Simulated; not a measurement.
# BAs: band edges, effective masses and transport

Wanted: the gap, valleys, effective masses and constant-relaxation-time transport of BAs.

Main program and level: unnamed code; DFT LDA, scalar-relativistic, plane waves, norm-conserving pseudopotentials.

Experimental background.

“Optical properties of cubic boron arsenide” (2019, arxiv:1911.04914) reports for BAs, zinc blende, by spectroscopic ellipsometry (CVT-grown opaque bulk crystals, 300 K): band gap (direct gap from square of absorption coefficient, average of two …) about 4.12 eV [Extrapolated from square of absorption coefficient from ellipsometry; average of two …].

### 1. The starting structure

It takes space group F-43m (No. 216, cubic). Conventional cell: a = 4.777 Å, b = 4.777 Å, c = 4.777 Å, α = 90.00°, β = 90.00°, γ = 90.00°. Nearest to B lie 4 As at 2.07 Å. As has 4 B at 2.07 Å nearest. Farther neighbours are not listed.

### 2. A first look on a coarse mesh

A coarse mesh with broad smearing shows cheaply whether there is a gap and how far the cell is from rest. The later settings follow from it.

The input, input.yaml:

```yaml
crystal:
  lattice:
    - [0.0, 2.3885, 2.3885]
    - [2.3885, 0.0, 2.3885]
    - [2.3885, 2.3885, 0.0]
  atoms:
    - { symbol: B, position: [0.0, 0.0, 0.0] }
    - { symbol: As, position: [0.75, 0.75, 0.75] }
kpoints:
  mp_grid: { grid: [6, 6, 6] }
hamiltonian:
  xc: lda
  pseudopotentials: { kind: nc }
scf:
  occupations: { method: gaussian, width: 0.05 }
output:
  forces: true
  stress: true
  eigenvalues: true
```

Run with:

```sh
$ dft run input.yaml --threads 8 --pin off --max-ram 14336MiB --backend cpu --events-out ev --progress --plain --runs-dir out
```

Log:

```text
Engine: dft, aarch64-unknown-linux-gnu
Pseudopotentials: kind: nc
Pseudopotential: B, nc, valence charge 3, recommended cutoff 1034.032677 eV (normal), B.nc.paw (PseudoDojo's, or run here from an input of PseudoDojo's)
Pseudopotential: As, nc, valence charge 15, recommended cutoff 1088.45545 eV (normal), As.nc.paw (PseudoDojo's, or run here from an input of PseudoDojo's)
Functional definition: SPW92
  exchange = slater_x
  correlation = pw_c
Crystal: 2 atoms, lattice volume = 27.252 Å³
Basis set: ecut = 1088.45545 eV, 2229 PW (Γ)
Bands: 13, of which v1, the nominal top of the filled ones, is band 9 counted from 1 (8 counted from 0)
Symmetry: 24 space group operations
Space group: F-43m (ITA 216), of the structure as read, at distance tolerance 3.0e-5 Å
k-points: 16 of 216 (time reversal used)
Non-local potential: B, projectors of the file, l = 0: 2, l = 1: 2
Non-local potential: As, projectors of the file, l = 0: 2, l = 1: 2, l = 2: 2
Initial density: superposition of atomic densities (chi_scale 0.1, normalization cell, long waves kept (reshape's long-wave potential 0.00 eV rms))
Initial wavefunctions: pseudopotential atomic-orbital guess
Functional: x = slater, c = lda
SCF iter   1: F=—  HF=-2964.998799 eV  |F-HF|=—  |Δ(HF+E_count)|=         —  Δρ=7.95e-2  dr2=2.26e0  ethr=3.10e-3  ⟨swp⟩=6.1  Hψ=1309  notcnv=0
preconditioner: auto → none  [insulator: Δε(μ)=1.865 eV  Ē_g=12.413 eV  σ=0.050 eV  W_gap=1.00  n_scr=8 (ndim 8)  ℏωp=20.1 eV  f_vac=0.000  D(μ)=0.00/eV (n_scr^D=0)  ε∞_Penn≈3.6]
SCF iter   2: F=—  HF=-2964.304141 eV  |F-HF|=—  |Δ(HF+E_count)|=   6.95e-1  Δρ=2.64e-2  dr2=1.68e-1  ethr=3.10e-3  ⟨swp⟩=3.1  Hψ=510  notcnv=0
SCF iter   3: F=—  HF=-2964.259078 eV  |F-HF|=—  |Δ(HF+E_count)|=   4.51e-2  Δρ=1.11e-2  dr2=2.12e-2  ethr=9.36e-4  ⟨swp⟩=2.9  Hψ=350  notcnv=0
SCF iter   4: F=—  HF=-2964.254293 eV  |F-HF|=—  |Δ(HF+E_count)|=   4.79e-3  Δρ=3.02e-3  dr2=1.56e-3  ethr=1.18e-4  ⟨swp⟩=1.1  Hψ=234  notcnv=0
SCF iter   5: F=—  HF=-2964.254006 eV  |F-HF|=—  |Δ(HF+E_count)|=   2.86e-4  Δρ=3.41e-4  dr2=1.55e-5  ethr=8.65e-6  ⟨swp⟩=2.1  Hψ=251  notcnv=0
SCF iter   6: F=—  HF=-2964.253993 eV  |F-HF|=—  |Δ(HF+E_count)|=   1.30e-5  Δρ=4.47e-5  dr2=3.25e-7  ethr=8.60e-8  ⟨swp⟩=2.0  Hψ=310  notcnv=0
SCF iter   7: F=-2964.253993 eV  HF=-2964.253993 eV  |F-HF|=4.24e-9  |Δ(HF+E_count)|=   5.78e-8  Δρ=7.22e-6  dr2=8.66e-9  ethr=5.56e-10  ⟨swp⟩=6.9  Hψ=1061  notcnv=0
SCF 1 converged in 7 iterations: F = -2964.253993 eV  dr2 = 8.66e-9
SCF converged after 7 iterations
Free energy (F): -2964.253993 eV
Harris-Foulkes:  -2964.253993 eV  (|F-HF|=4.24e-9)
Internal energy: -2964.253993 eV  (E = F + TS)
E sigma→0 (E₀):  -2964.253993 eV
Fermi energy:    11.684543 eV
--- Per-component energies (eV) ---
  E_band       = -212.753708
  E_kinetic    = 2126.721319
  E_local      = -2141.389866  (includes V_loc(G=0)·N_el)
  E_nonlocal   = -1384.232183
  E_hartree    = 830.456953
  E_xc         = -670.035219
  E_vxc        = -474.766291  (∫ρ·V_xc dr)
  E_ewald      = -1725.774997
  E_smearing   = -0.000000  (= −TS)
  E_closure    = -0.000000  (closes the sum)
  Σ components = -2964.253993   (vs F -2964.253993, Δ=0.00e0)
--- Forces (eV/Å), atoms counted from 1 ---
  atom   1  B     -0.00000000     0.00000000     0.00000000
  atom   2  As     0.00000000    -0.00000000    -0.00000000
  max |Σ_I F_I| component: 2.59e-16 eV/Å
--- Stress (GPa, compression-positive) ---
       -3.895463      -0.000000      -0.000000
        0.000000      -3.895463       0.000000
       -0.000000       0.000000      -3.895463
  P = ⅓ Tr σ = -3.8955 GPa (-38.955 kbar)
--- Band table (eV; the first three rows and the last of 16) ---
  k-point 0: bands = [... 5 lower, -4.3283, 11.0659, 11.0659, 11.0659, 14.3279, 14.3279, 14.3279, 15.7163]
  k-point 1: bands = [... 5 lower, -3.8776, 8.1190, 10.3867, 10.3867, 14.3342, 15.2116, 15.2116, 17.6716]
  k-point 2: bands = [... 5 lower, -2.6197, 4.3502, 9.5558, 9.5558, 13.9096, 15.8824, 15.8824, 19.6410]
  k-point 15: bands = [... 5 lower, -0.0982, 2.9882, 5.9136, 6.1046, 14.8348, 14.9759, 19.6960, 19.8633]
```

The job ended after 0.6 s (8 threads of Arm Neoverse N1, shared host; peak memory 0.33 GiB).

Reading the cycles: dr2 is the Hartree energy of the density residual (eV), the measure of convergence; HF is the Harris–Foulkes estimate of the energy, which meets the free energy F at convergence.

A gap read on the k-mesh alone can miss the band edges.

Numbers from this step:

```
free energy                         : -2964.2540 eV
pressure                            : -3.895 GPa
energy per atom                     : -1482.1270 eV
volume per atom                     : 13.63 Å³
VBM k                               : 0, 0, 0
CBM k                               : 0, 0.3333, 0.3333
gap on the ground-state mesh        : 1.239 eV
direct gap on the ground-state mesh : 3.262 eV
```

The cell starts stretched (-3.9 GPa), and the mesh shows a gap of 1.24 eV.

### 3. The cell as tabulated

The cell keeps its given size, so that the results do not carry the functional's error in volume. Symmetry or small forces leave the ions in place.

input.yaml, the sections that differ from step 2:

```yaml
kpoints:
  mp_grid: { grid: [10, 10, 10] }
scf:
  occupations: { method: gaussian, width: 0.02 }
output:
  forces: true
  stress: true
  eigenvalues: true
  populations: true
# crystal, hamiltonian: as in step 2
```

Log:

```text
[...]
Crystal: 2 atoms, lattice volume = 27.252 Å³
Basis set: ecut = 1088.45545 eV, 2229 PW (Γ)
Bands: 13, of which v1, the nominal top of the filled ones, is band 9 counted from 1 (8 counted from 0)
Symmetry: 24 space group operations
[...]
k-points: 47 of 1000 (time reversal used)
[...]
SCF iter   1: F=—  HF=-2965.011565 eV  |F-HF|=—  |Δ(HF+E_count)|=         —  Δρ=7.92e-2  dr2=2.25e0  ethr=3.10e-3  ⟨swp⟩=6.0  Hψ=3837  notcnv=0
[...]
SCF iter   7: F=-2964.272737 eV  HF=-2964.272737 eV  |F-HF|=5.83e-9  |Δ(HF+E_count)|=   8.44e-8  Δρ=8.84e-6  dr2=1.20e-8  ethr=5.56e-10  ⟨swp⟩=6.7  Hψ=3075  notcnv=0
SCF 1 converged in 7 iterations: F = -2964.272737 eV  dr2 = 1.20e-8
SCF converged after 7 iterations
Free energy (F): -2964.272737 eV
[...]
Internal energy: -2964.272737 eV  (E = F + TS)
E sigma→0 (E₀):  -2964.272737 eV
Fermi energy:    11.629928 eV
[...]
--- Stress (GPa, compression-positive) ---
       -3.929627       0.000000      -0.000000
       -0.000000      -3.929627       0.000000
       -0.000000       0.000000      -3.929627
  P = ⅓ Tr σ = -3.9296 GPa (-39.296 kbar)
--- Band table (eV; the first three rows and the last of 47) ---
  k-point 0: bands = [... 5 lower, -4.3321, 11.0599, 11.0599, 11.0599, 14.3245, 14.3245, 14.3245, 15.7104]
  k-point 1: bands = [... 5 lower, -4.1687, 9.6714, 10.7596, 10.7596, 14.4526, 14.7201, 14.7201, 16.5910]
  k-point 2: bands = [... 5 lower, -3.6868, 7.3143, 10.1874, 10.1874, 14.2395, 15.4352, 15.4352, 18.1864]
  k-point 46: bands = [... 5 lower, -0.0772, 3.0735, 5.6993, 5.9504, 15.5694, 15.8461, 18.8758, 18.9104]
--- Löwdin populations: 2 sites ---
  site symbol       q [e]
     0      B      3.6216
     1     As     14.3424
  spilling = 0.001997 (of n_electrons = 18.000000)
```

It took 1.8 s on 8 threads; peak memory 0.41 GiB.

This step gave:

| Item | Value |
| --- | --- |
| free energy | -2964.2727 eV |
| pressure | -3.930 GPa |
| energy per atom | -1482.1364 eV |
| CBM k | 0, 0.4, 0.4 |
| gap on the ground-state mesh | 1.140 eV |
| direct gap on the ground-state mesh | 3.265 eV |

Between step 2 and this run (k-mesh 10×10×10 and smearing width 0.02 eV) the value for the gap on the ground-state mesh moves from 1.24 eV to 1.14 eV.

### 4. Bands over the whole zone

Transport needs the bands over the whole zone. They are solved at fixed density on 18×18×18 points, with empty bands.

input.yaml, the sections that differ from step 3:

```yaml
kpoints:
  mp_grid: { grid: [10, 10, 10] }
  band_path:
    path:
      - [[0.0, 0.0, 0.0], [-0.5, -0.5, 0.0], [-0.375, -0.375, 0.25]]
      - [[-0.375, 0.0, 0.375], [0.0, 0.0, 0.0], [0.0, 0.0, 0.5], [-0.5, -0.25, 0.25], [-0.5, -0.5, 0.0]]
    npoints: 8
scf:
  occupations: { method: gaussian, width: 0.01 }
  n_extra_bands: 8
output:
  eigenvalues: true
  boltztrap: { nscf_kmesh: [18, 18, 18] }
checkpoint:
  read: start.run
  write: ck
  compress: false
  write_wavefunctions: false
  write_every: 100000
# crystal, hamiltonian: as in step 3
```

Log:

```text
[...]
Crystal: 2 atoms, lattice volume = 27.252 Å³
Basis set: ecut = 1088.45545 eV, 2229 PW (Γ)
Bands: 17, of which v1, the nominal top of the filled ones, is band 9 counted from 1 (8 counted from 0)
Symmetry: 24 space group operations
[...]
k-points: 47 of 1000 (time reversal used)
[...]
Stability of the state it starts from, as read at its close in the unpolarized treatment: not read negative (Ritz values of 1 − χ₀K, real part plus size of imaginary part, from 0.92 to 1.2, by its mixing steps under the symmetry group of the SCF that read it)
[...]
iter 1 solved again at ethr=9.49e-8 eV; its pass at ethr=3.10e-3 eV (dr2=1.71e-5 eV) is discarded
[...]
SCF iter   2: F=-2964.272737 eV  HF=-2964.272737 eV  |F-HF|=5.81e-10  |Δ(HF+E_count)|=   9.60e-9  Δρ=3.55e-6  dr2=1.61e-9  ethr=6.39e-11  ⟨swp⟩=4.7  Hψ=2890  notcnv=0
SCF 1 converged in 2 iterations: F = -2964.272737 eV  dr2 = 1.61e-9
NSCF: frozen V_eff on 50 k-points
[...]
SCF converged after 2 iterations
Free energy (F): -2964.272737 eV
[...]
Internal energy: -2964.272737 eV  (E = F + TS)
E sigma→0 (E₀):  -2964.272737 eV
Fermi energy:    11.630049 eV
[...]
--- Band table (eV; the first three rows and the last of 47) ---
  k-point 0: bands = [... 5 lower, -4.3321, 11.0599, 11.0599, 11.0599, 14.3245, 14.3245, 14.3245, 15.7104, ... 4 higher]
  k-point 1: bands = [... 5 lower, -4.1686, 9.6714, 10.7596, 10.7596, 14.4526, 14.7201, 14.7201, 16.5911, ... 4 higher]
  k-point 2: bands = [... 5 lower, -3.6868, 7.3144, 10.1874, 10.1874, 14.2395, 15.4353, 15.4353, 18.1864, ... 4 higher]
  k-point 46: bands = [... 5 lower, -0.0772, 3.0735, 5.6993, 5.9504, 15.5694, 15.8461, 18.8758, 18.9104, ... 4 higher]
```

Run time: 7 s. Hardware: 8 threads; peak memory 0.44 GiB.

Electronic bands along the path, in eV, zero at the Fermi level of the run; v1 is the highest filled band, c1 the lowest empty one:

```
    point     v3     v2     v1    c1    c2     c3     c4
        Γ  -0.57  -0.57  -0.57  2.69  2.69   2.69   4.08
  halfway  -4.64  -3.27  -3.27  1.05  3.92   6.78   6.78
        X  -8.98  -4.64  -4.64  0.78  0.88  10.68  10.68
  halfway  -8.87  -5.48  -4.49  0.98  2.19  10.04  10.12
        U  -8.60  -6.53  -4.04  1.44  4.92   8.60   9.10
jump to K  -8.60  -6.53  -4.04  1.44  4.92   8.60   9.10
  halfway  -5.68  -4.34  -1.70  3.38  4.32   5.18   6.36
        Γ  -0.57  -0.57  -0.57  2.69  2.69   2.69   4.08
  halfway  -5.49  -1.71  -1.71  2.47  4.07   4.07   7.25
        L  -9.31  -2.38  -2.38  2.11  4.21   4.21   8.18
  halfway  -8.80  -5.11  -3.64  3.36  4.18   6.84   8.40
        W  -8.49  -6.06  -5.77  4.64  5.29   6.15   6.49
  halfway  -8.77  -5.38  -5.27  2.32  2.35   9.07   9.31
        X  -8.98  -4.64  -4.64  0.78  0.88  10.68  10.68
```

The electronic bands as a text plot (rows in eV, shown from -8.6 to 4.1 only):

```
    3.8 |+    ++                 ++++ ++   ++       ++ ++   +
    3.3 | +                   ++++++++   ++          ++
    2.8 |+      ++      +   ++       +++++++        +
    2.2 | +++          +                    ++++++++         +
    1.7 |    +    +        +                                  +
    1.2 |     ++   ++ +++++                                    ++
    0.7 |       +++++++                                         +
    0.1 |
   -0.4 |*                           ***
   -0.9 | *                      *****  ***
   -1.5 |                       *    *  *  **
   -2.0 |  **                      **        ***
   -2.5 |    *                **         **     *****
   -3.0 |    ***            **   ****                *
   -3.6 |                  *                        * *
   -4.1 |       ***      **     ***        *         * *
   -4.6 |     **   ******                               *      **
   -5.1 |             *       **                      *  *   **
   -5.7 |              **       *           *          *  ***
   -6.2 |       **       *  **                          ****
   -6.7 |                 **  **             **
   -7.3 |         *
   -7.8 |                   **
   -8.3 |          **      *                   *        ****
         Γ           X  U|K            Γ         L        W     X
```

The path shows an indirect gap of 1.15 eV (valence top at Γ, conduction bottom between Γ and X). The least direct gap is 3.26 eV.

### 5. Locating the extrema

An extremum need not lie on a mesh point. Small steps around each candidate give slope and curvature, and a Newton step moves towards the true extremum.

input.yaml, the sections that differ from step 4:

```yaml
kpoints:
  mp_grid: { grid: [10, 10, 10] }
output:
  eigenvalues: true
  eigenstates:
    kpoints:
      - [0.0, 0.388888889, 0.388888889]
      - [0.0, 0.41294515, 0.41294515]
      - [0.024056261, 0.388888889, 0.41294515]
      - [0.024056261, 0.41294515, 0.388888889]
      - [0.017010345, 0.405899234, 0.42290958]
      - [-0.017010345, 0.405899234, 0.388888889]
      - [0.017010345, 0.42290958, 0.405899234]
      - [-0.017010345, 0.388888889, 0.405899234]
      - [0.034020691, 0.405899234, 0.405899234]
      - [0.0, 0.371878543, 0.405899234]
      - [0.0, 0.364832628, 0.364832628]
      - [-0.024056261, 0.388888889, 0.364832628]
      - [-0.024056261, 0.364832628, 0.388888889]
      - [-0.017010345, 0.371878543, 0.354868198]
      - [0.017010345, 0.371878543, 0.388888889]
      - [-0.017010345, 0.354868198, 0.371878543]
      - [0.017010345, 0.388888889, 0.371878543]
      - [-0.034020691, 0.371878543, 0.371878543]
      - [0.0, 0.405899234, 0.371878543]
# crystal, hamiltonian, scf, checkpoint: as in step 4
```

Log:

```text
[...]
Crystal: 2 atoms, lattice volume = 27.252 Å³
Basis set: ecut = 1088.45545 eV, 2229 PW (Γ)
Bands: 17, of which v1, the nominal top of the filled ones, is band 9 counted from 1 (8 counted from 0)
Symmetry: 24 space group operations
[...]
k-points: 47 of 1000 (time reversal used)
[...]
SCF iter   2: F=-2964.272737 eV  HF=-2964.272737 eV  |F-HF|=5.81e-10  |Δ(HF+E_count)|=   9.60e-9  Δρ=3.55e-6  dr2=1.61e-9  ethr=6.39e-11  ⟨swp⟩=4.7  Hψ=2890  notcnv=0
SCF 1 converged in 2 iterations: F = -2964.272737 eV  dr2 = 1.61e-9
[...]
SCF converged after 2 iterations
Free energy (F): -2964.272737 eV
[...]
Internal energy: -2964.272737 eV  (E = F + TS)
E sigma→0 (E₀):  -2964.272737 eV
Fermi energy:    11.630049 eV
[...]
--- Band table (eV; the first three rows and the last of 47) ---
  k-point 0: bands = [... 5 lower, -4.3321, 11.0599, 11.0599, 11.0599, 14.3245, 14.3245, 14.3245, 15.7104, ... 4 higher]
  k-point 1: bands = [... 5 lower, -4.1686, 9.6714, 10.7596, 10.7596, 14.4526, 14.7201, 14.7201, 16.5911, ... 4 higher]
  k-point 2: bands = [... 5 lower, -3.6868, 7.3144, 10.1874, 10.1874, 14.2395, 15.4353, 15.4353, 18.1864, ... 4 higher]
  k-point 46: bands = [... 5 lower, -0.0772, 3.0735, 5.6993, 5.9504, 15.5694, 15.8461, 18.8758, 18.9104, ... 4 higher]
```

Elapsed: 2.2 s, on 8 threads; peak memory 0.41 GiB; 15 s of CPU time.

### 6. Locating the extrema

input.yaml, the sections that differ from step 5:

```yaml
output:
  eigenvalues: true
  eigenstates:
    kpoints:
      - [0.0, 0.399877058, 0.399877058]
      - [0.0, 0.407895812, 0.407895812]
      - [0.008018754, 0.399877058, 0.407895812]
      - [0.008018754, 0.407895812, 0.399877058]
      - [0.005670115, 0.405547173, 0.411217288]
      - [-0.005670115, 0.405547173, 0.399877058]
      - [0.005670115, 0.411217288, 0.405547173]
      - [-0.005670115, 0.399877058, 0.405547173]
      - [0.01134023, 0.405547173, 0.405547173]
      - [0.0, 0.394206943, 0.405547173]
      - [0.0, 0.391858304, 0.391858304]
      - [-0.008018754, 0.399877058, 0.391858304]
      - [-0.008018754, 0.391858304, 0.399877058]
      - [-0.005670115, 0.394206943, 0.388536828]
      - [0.005670115, 0.394206943, 0.399877058]
      - [-0.005670115, 0.388536828, 0.394206943]
      - [0.005670115, 0.399877058, 0.394206943]
      - [-0.01134023, 0.394206943, 0.394206943]
      - [0.0, 0.405547173, 0.394206943]
# crystal, kpoints, hamiltonian, scf, checkpoint: as in step 5
```

Log:

```text
[...]
Crystal: 2 atoms, lattice volume = 27.252 Å³
Basis set: ecut = 1088.45545 eV, 2229 PW (Γ)
Bands: 17, of which v1, the nominal top of the filled ones, is band 9 counted from 1 (8 counted from 0)
Symmetry: 24 space group operations
[...]
k-points: 47 of 1000 (time reversal used)
[...]
--- Band table (eV; the first three rows and the last of 47) ---
  k-point 0: bands = [... 5 lower, -4.3321, 11.0599, 11.0599, 11.0599, 14.3245, 14.3245, 14.3245, 15.7104, ... 4 higher]
  k-point 1: bands = [... 5 lower, -4.1686, 9.6714, 10.7596, 10.7596, 14.4526, 14.7201, 14.7201, 16.5911, ... 4 higher]
  k-point 2: bands = [... 5 lower, -3.6868, 7.3144, 10.1874, 10.1874, 14.2395, 15.4353, 15.4353, 18.1864, ... 4 higher]
  k-point 46: bands = [... 5 lower, -0.0772, 3.0735, 5.6993, 5.9504, 15.5694, 15.8461, 18.8758, 18.9104, ... 4 higher]
[key lines of the parts left out:]
SCF converged after 2 iterations
Free energy (F): -2964.272737 eV
Fermi energy:    11.630049 eV
```

Wall time 2.2 s (8 threads); peak memory 0.41 GiB; 14 s of CPU time.

(Continued in part 2 of 3.)

[Launcher and loader lines and one remark on files are left out of these logs.]

[Logs are printed without paths, hosts, clocks, repeated set-up lines and the standing remarks that a program may print on its own settings, such as how far it seeks lower states.]

[Hosts, paths, dates, database ids (printed as entryN), source tags and the programs' standing remarks are cut or masked in the printed files.]
